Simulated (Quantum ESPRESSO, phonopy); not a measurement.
# BAs: B_T against temperature, fitted and tested on a withheld row

System: BAs, 1 B and 1 As in the cell, space group F-43m. Cell as run: a = 3.376, b = 3.376, c = 3.376 Å, angles 60.0, 60.0, 60.0°, 2 atoms. From the study “Grüneisen parameters and expansion of BAs (F-43m)”.

Method: DFT PBE+D3(BJ), scalar-relativistic, plane waves, GBRV ultrasoft pseudopotentials (Quantum ESPRESSO 7.5). Settings shared by all rows: cutoff 40 Ry.

Phonopy-qha, vinet fit of F(V) at each temperature; no electronic free energy.

Computed values, one withheld:

```csv
temperature (K),B_T (GPa)
100,136.42
150,136.21
200,135.88
250,135.47
300,135.00
350,?
400,133.92
450,133.35
500,132.75
550,132.15
600,131.53
650,130.91
700,130.27
750,129.63
800,128.99
850,128.34
```

Fit the rows given and predict the B_T at temperature = 350 K.

**Law.** Once most modes are excited, both the growth of the volume and the vibrations' own part of the curvature go almost in proportion to T, so B_T is close to a straight line. Only rows from 300 K up are used. In symbols, B_T = c0 + c1 τ, τ = T/100 K, with B_T in GPa.

**Fit.** Least squares on 11 rows: the means are 5.95455 for τ and 131.531 for the value; the sums about the means are Sxx = 30.2273 and Sxy = -36.9245. So c1 = Sxy/Sxx = -1.2216 and c0 = 131.531 − c1 × 5.95455 = 138.805.

```csv
temperature (K),τ,computed,fit,computed − fit
300,3,135.00,135.140,-0.140
400,4,133.92,133.919,0.001
450,4.5,133.35,133.308,0.042
500,5,132.75,132.697,0.053
550,5.5,132.15,132.086,0.064
600,6,131.53,131.475,0.055
650,6.5,130.91,130.865,0.045
700,7,130.27,130.254,0.016
750,7.5,129.63,129.643,-0.013
800,8,128.99,129.032,-0.042
850,8.5,128.34,128.421,-0.081
```

The modulus falls by 1.22 GPa for each 100 K, 0.9 % of its value at 300 K.

**Prediction.** At temperature = 350 K, τ = 3.5, so the law predicts 134.529 GPa. The computed value is 134.48 GPa, 0.049 below the prediction (under 0.1 % of it). The row lies between fitted rows, so this is an interpolation. The miss is smaller than the rms residual of the fit, 0.062.

Wall times in the study that this comes from, which may hold more runs than are used here (PBE+D3(BJ), BAs, cutoff 40 Ry), on shared hosts:

| program | run | atoms | k-mesh | supercell | hardware | runs | wall time |
| --- | --- | --- | --- | --- | --- | --- | --- |
| Quantum ESPRESSO's pw.x | SCF | 2 | 6×6×6 | – | 8 MPI ranks of Arm Neoverse V2 | 1 | 1.2 s |
| Quantum ESPRESSO's pw.x | cell relaxation | 2 | 10×10×10 | – | 8 MPI ranks of Arm Neoverse V2 | 1 | 3.8 s |
| Quantum ESPRESSO's pw.x | SCF | 2 | 12×12×12 | – | 8 MPI ranks of Arm Neoverse V2 | 6 | 1.9 to 2.6 s each |
| Quantum ESPRESSO's d3hess.x | Hessian of the dispersion term | 2 | 12×12×12 | – | 1 thread of Arm Neoverse V2 | 6 | 1.9 to 2.1 s each |
| Quantum ESPRESSO's ph.x | phonons by linear response | 2 | 12×12×12 | – | 8 MPI ranks of Arm Neoverse V2 | 6 | 16 to 24 s each |
| Quantum ESPRESSO's pw.x | SCF | 54 in the unit cell | 3×3×3 | 3×3×3 | 4 MPI ranks of Arm Neoverse V2 | 7 | 11 to 13 min each |

Each time is that of one step. Some steps read the files of earlier runs, which need not all be listed here.

[Logs are printed without paths, hosts, clocks, repeated set-up lines and the standing remarks that a program may print on its own settings, such as how far it seeks lower states.]

[Hosts, paths, dates, database ids (printed as entryN), source tags and the programs' standing remarks are cut or masked in the printed files.]

[A step with changed settings may run another functional than the one named; its input shows which.]

[Pressures of single members of a volume series are the stress at the run's cutoff; with an incomplete basis they can lie off −dE/dV of the same runs, and they are not shown converged.]
